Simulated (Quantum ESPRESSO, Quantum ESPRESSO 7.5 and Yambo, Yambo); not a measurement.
## Quasiparticle gap of TlBr (Pm-3m) in Yambo

Wanted: ground state, empty states, screening and self-energy for TlBr (Pm-3m).

Calculated with Quantum ESPRESSO 7.5 and Yambo 5.3.0; PBE and many-body steps on it, plane waves.

This is a report of a sequence of runs, with most program output left out.

## (1) Set-up

Symmetry: Pm-3m, No. 221, cubic system. Conventional cell: a = 3.980 Å, b = 3.980 Å, c = 3.980 Å, α = 90.00°, β = 90.00°, γ = 90.00°. Nearest to Tl lie 8 Br at 3.45 Å. Br has 8 Tl at 3.45 Å nearest. Farther neighbours and most contacts between anions are not listed.

The cell and positions come from the Crystallography Open Database and are kept as given unless a step says otherwise. Spin-orbit coupling is left out unless a step names it.

## (2) Ground state

This step: Quantum ESPRESSO 7.5; DFT, PBE, plane waves, norm-conserving pseudopotentials.

The ground-state density comes first.

The input, pw.in:

```
&control
  calculation = 'scf'
  prefix = 'x'
  outdir = 'o'
  pseudo_dir = 'pseudo'
/
&system
  ibrav = 0
  nat = 2
  ntyp = 2
  ecutwfc = 76.0
  nbnd = 24
  force_symmorphic = .true.
/
&electrons
  conv_thr = 1e-10
  electron_maxstep = 80
  mixing_beta = 0.5
/
ATOMIC_SPECIES
  Tl 204.38 Tl.upf
  Br 79.904 Br.upf
CELL_PARAMETERS angstrom
  3.9800000000 0.0000000000 0.0000000000
  0.0000000000 3.9800000000 0.0000000000
  0.0000000000 0.0000000000 3.9800000000
ATOMIC_POSITIONS crystal
  Tl 0.0000000000 0.0000000000 0.0000000000
  Br 0.5000000000 0.5000000000 0.5000000000
K_POINTS automatic
  6 6 6 0 0 0
```

The run is started by

```console
$ OMP_NUM_THREADS=1 mpirun -n 4 pw.x -nk 4 -in pw.in > pw.out
```

Elapsed: 10 s, on 4 MPI ranks of Arm Neoverse V1, shared host; peak memory 0.31 GiB; 41 s of CPU time.

This step gave:

```yaml
total_energy: -8884.3762 eV
gap: 1.864 eV
k_of_the_valence_top: 0, 0, -0.5
k_of_the_conduction_bottom: 0, 0, -0.5
least_direct_gap: 1.864 eV
```

The gap is direct, at (0.000, 0.000, -0.500).

## (3) Bands along the symmetry lines

Levels along a band path, at the cheap level, show where the edges lie and whether the meshes to come will hold them.

The input, pw.in:

```
&control
  calculation = 'bands'
  prefix = 'x'
  outdir = 'o'
  pseudo_dir = 'pseudo'
/
&system
  ibrav = 0
  nat = 2
  ntyp = 2
  ecutwfc = 76.0
  nbnd = 25
  force_symmorphic = .true.
/
&electrons
  conv_thr = 1e-9
  electron_maxstep = 80
  diago_full_acc = .true.
  diago_thr_init = 5e-6
/
ATOMIC_SPECIES
  Tl 204.38 Tl.upf
  Br 79.904 Br.upf
CELL_PARAMETERS angstrom
  3.9800000000 0.0000000000 0.0000000000
  0.0000000000 3.9800000000 0.0000000000
  0.0000000000 0.0000000000 3.9800000000
ATOMIC_POSITIONS crystal
  Tl 0.0000000000 0.0000000000 0.0000000000
  Br 0.5000000000 0.5000000000 0.5000000000
K_POINTS crystal
  50
  0.00000000 0.00000000 0.00000000 1
  0.00000000 0.06250000 0.00000000 1
  0.00000000 0.12500000 0.00000000 1
  0.00000000 0.18750000 0.00000000 1
  0.00000000 0.25000000 0.00000000 1
  0.00000000 0.31250000 0.00000000 1
  0.00000000 0.37500000 0.00000000 1
  0.00000000 0.43750000 0.00000000 1
  0.00000000 0.50000000 0.00000000 1
  0.06250000 0.50000000 0.00000000 1
  0.12500000 0.50000000 0.00000000 1
  0.18750000 0.50000000 0.00000000 1
  0.25000000 0.50000000 0.00000000 1
  0.31250000 0.50000000 0.00000000 1
  0.37500000 0.50000000 0.00000000 1
  0.43750000 0.50000000 0.00000000 1
  0.50000000 0.50000000 0.00000000 1
  0.43750000 0.43750000 0.00000000 1
  0.37500000 0.37500000 0.00000000 1
  0.31250000 0.31250000 0.00000000 1
  0.25000000 0.25000000 0.00000000 1
  0.18750000 0.18750000 0.00000000 1
  0.12500000 0.12500000 0.00000000 1
  0.06250000 0.06250000 0.00000000 1
  0.00000000 0.00000000 0.00000000 1
  0.06250000 0.06250000 0.06250000 1
  0.12500000 0.12500000 0.12500000 1
  0.18750000 0.18750000 0.18750000 1
  0.25000000 0.25000000 0.25000000 1
  0.31250000 0.31250000 0.31250000 1
  0.37500000 0.37500000 0.37500000 1
  0.43750000 0.43750000 0.43750000 1
  0.50000000 0.50000000 0.50000000 1
  0.43750000 0.50000000 0.43750000 1
  0.37500000 0.50000000 0.37500000 1
  0.31250000 0.50000000 0.31250000 1
  0.25000000 0.50000000 0.25000000 1
  0.18750000 0.50000000 0.18750000 1
  0.12500000 0.50000000 0.12500000 1
  0.06250000 0.50000000 0.06250000 1
  0.00000000 0.50000000 0.00000000 1
  0.50000000 0.50000000 0.50000000 1
  0.50000000 0.50000000 0.43750000 1
  0.50000000 0.50000000 0.37500000 1
  0.50000000 0.50000000 0.31250000 1
  0.50000000 0.50000000 0.25000000 1
  0.50000000 0.50000000 0.18750000 1
  0.50000000 0.50000000 0.12500000 1
  0.50000000 0.50000000 0.06250000 1
  0.50000000 0.50000000 0.00000000 1
```

The job ended after 6.4 s (4 MPI ranks; peak memory 0.25 GiB; 25 s of CPU time).

This step gave:

| Property | Result |
| --- | --- |
| gap | 1.864 eV |
| k of the valence top | 0, 0.5, 0 |
| k of the conduction bottom | 0, 0.5, 0 |
| least direct gap | 1.864 eV |

The gap is 1.864 eV, as in the run before at this level.

Electronic bands along the path, in eV, zero at the top of the highest filled band:

```csv
point,band 16,band 17,band 18,band 19,band 20,band 21,band 22,band 23
Γ,-4.65,-1.30,-1.30,-1.30,7.02,7.02,7.23,7.23
halfway,-5.10,-1.06,-1.06,-0.92,4.08,6.49,6.49,7.40
X,-5.53,-0.80,-0.80,0.00,1.86,5.77,5.77,8.02
halfway,-5.00,-2.09,-1.12,-0.76,3.40,5.12,6.40,8.68
M,-3.75,-2.92,-2.92,-0.72,4.87,4.87,7.39,7.70
halfway,-4.98,-2.18,-0.92,-0.37,3.63,5.45,6.50,8.65
Γ,-4.65,-1.30,-1.30,-1.30,7.02,7.02,7.23,7.23
halfway,-4.73,-1.84,-1.84,-0.57,4.46,4.46,4.92,9.99
R,-2.75,-1.92,-1.92,-1.92,2.15,2.15,2.15,12.81
halfway,-4.47,-2.06,-1.43,-1.39,3.49,3.65,5.83,9.77
X,-5.53,-0.80,-0.80,0.00,1.86,5.77,5.77,8.02
jump to R,-2.75,-1.92,-1.92,-1.92,2.15,2.15,2.15,12.81
halfway,-3.34,-2.49,-2.49,-1.38,3.42,3.42,4.13,9.71
M,-3.75,-2.92,-2.92,-0.72,4.87,4.87,7.39,7.70
```

## (4) Empty states on the mesh, 4×4×4 mesh, 162 bands

The sums over transitions need many empty states on a uniform mesh; this step solves for them.

The input, pw.in:

```
&control
  calculation = 'nscf'
  prefix = 'x'
  outdir = 'o'
  pseudo_dir = 'pseudo'
/
&system
  ibrav = 0
  nat = 2
  ntyp = 2
  ecutwfc = 76.0
  nbnd = 162
  force_symmorphic = .true.
/
&electrons
  conv_thr = 1e-9
  electron_maxstep = 80
  diago_full_acc = .true.
  diago_thr_init = 5e-6
/
ATOMIC_SPECIES
  Tl 204.38 Tl.upf
  Br 79.904 Br.upf
CELL_PARAMETERS angstrom
  3.9800000000 0.0000000000 0.0000000000
  0.0000000000 3.9800000000 0.0000000000
  0.0000000000 0.0000000000 3.9800000000
ATOMIC_POSITIONS crystal
  Tl 0.0000000000 0.0000000000 0.0000000000
  Br 0.5000000000 0.5000000000 0.5000000000
K_POINTS automatic
  4 4 4 0 0 0
```

Wall time 22 s (4 MPI ranks); peak memory 0.46 GiB.

This step gave:

```
gap                                                           : 1.864 eV
k of the valence top                                          : 0, 0, -0.5
k of the conduction bottom                                    : 0, 0, -0.5
least direct gap                                              : 1.864 eV
k points computed                                             : 10
lowest point of the top converged band, above the valence top : 91.5119 eV
```

On this mesh the gap is 1.864 eV.

## (5) Conversion and set-up

This step: Yambo 5.3.0; conversion and set-up on PBE, plane waves, norm-conserving pseudopotentials.

The states are converted to the many-body program's format and the q mesh is built.

The run is started by

```console
$ (cd o/x.save; p2y > p2y.log; mv SAVE ../..); yambo > setup.log
```

## (6) Screening and self-energy, 4×4×4 mesh, 162 bands, screening to 163.3 eV

G0W0 replaces the xc potential by the self-energy, built once from these orbitals. Only a window of levels is corrected, while the sums run over the empty bands that the input names.

This step: G0W0 on PBE, plane waves, norm-conserving pseudopotentials.

The input, gw1.in:

```
HF_and_locXC
gw0
dyson
ppa
em1d
rim_cut
RandQpts= 1000000
RandGvec= 1 RL
EXXRLvcs= 76 Ry
VXCRLvcs= 304 Ry
Chimod= "HARTREE"
% BndsRnXp
 1 | 162 |
%
NGsBlkXp= 12 Ry
% LongDrXp
 1 | 1 | 1 |
%
% GbndRnge
 1 | 162 |
%
DysSolver= "n"
ExtendOut
PPAPntXp= 27.21138 eV
% QPkrange
 3 | 3 | 18 | 21 |
 1 | 1 | 18 | 21 |
%
```

The run is started by

```console
$ OMP_NUM_THREADS=1 mpirun -n 4 yambo -F gw1.in -J gw1 -C gw1 > gw1.log
```

This step gave:

```yaml
g0w0_gap_on_the_points_computed: 3.448 eV
starting_gap_on_the_mesh: 1.864 eV
k_of_the_valence_top: 0, 0, -0.5
k_of_the_conduction_bottom: 0, 0, -0.5
least_direct_g0w0_gap_on_the_computed_points: 3.448 eV
z_at_the_valence_top: 0.8088
z_at_the_conduction_bottom: 0.8331
```

The gap on the mesh goes from 1.86 eV to 3.45 eV, a correction of +1.58 eV.

Limits: finite bands, cutoff and mesh; no spin-orbit coupling; coarse k mesh. v1 is the top filled band, c1 the lowest empty one. The levels before and after the correction (eV, zero at the valence-band top of each column):

```csv
,conduction bottom,valence top
Kohn-Sham,1.86,0.00
G0W0,3.45,0.00
```

```csv
,level,energy (eV)
Kohn-Sham,(0 0 -0.5) v2,-0.801
Kohn-Sham,(0 0 -0.5) v1,0.000
Kohn-Sham,(0 0 -0.5) c1,1.864
Kohn-Sham,(0 0 -0.5) c2,5.773
G0W0,(0 0 -0.5) v2,-1.139
G0W0,(0 0 -0.5) v1,0.000
G0W0,(0 0 -0.5) c1,3.448
G0W0,(0 0 -0.5) c2,7.784
```

## (7) Where the time went

Times are wall times on the hardware named with each run, good to a factor of about two.

```csv
step,time,memory (GiB)
ground state,10 s,0.31
bands along the symmetry lines,6.4 s,0.25
empty states on the mesh,22 s,0.46
```

## (8) Summary of results

- PBE gap: 1.86 eV, direct
- G0W0 gap on the mesh: 3.45 eV
- GW settings: 4×4×4 mesh, 162 bands, screening to 163.3 eV, Godby-Needs plasmon pole
- known limits: not at the basis limit; no spin-orbit coupling; coarse k mesh

What this shows: G0W0 moves the gap on the mesh from 1.86 eV to 3.45 eV (+1.58 eV), with Z of 0.81 and 0.83 at the edges. Only 2 of the mesh's irreducible points were corrected, so a valley elsewhere could overtake. The dearest step here is «screening and self-energy». Bands and cutoff are finite, so the gap is not at the basis limit. The miss can reach some tenths of an eV and take either sign; the mesh is an error of its own. In the G0W0 run levels were corrected at 2 k points alone, so a gap called «on the mesh» is the least over those, and an edge elsewhere would be missed. The 4×4×4 mesh is coarse for this cell, which bears on the long-range parts of exchange and screening. Where an edge is built on 6p states of lead, bismuth or thallium, scalar-relativistic gaps usually stand too wide, by a few tenths to over one eV. The many-body steps are scalar-relativistic: spin-orbit coupling is not in them.

[Paths, hosts, dates, memory and timing lines, banners, echoed tables and standing remarks are left out of the program output.]

[Logs are printed without paths, hosts, clocks, repeated set-up lines and the standing remarks that a program may print on its own settings, such as how far it seeks lower states.]

[Runs of the session that timed out or met a known fault of the program may be left out.]

[Hosts, paths, dates, database ids (printed as entryN), source tags and the programs' standing remarks are cut or masked in the printed files.]
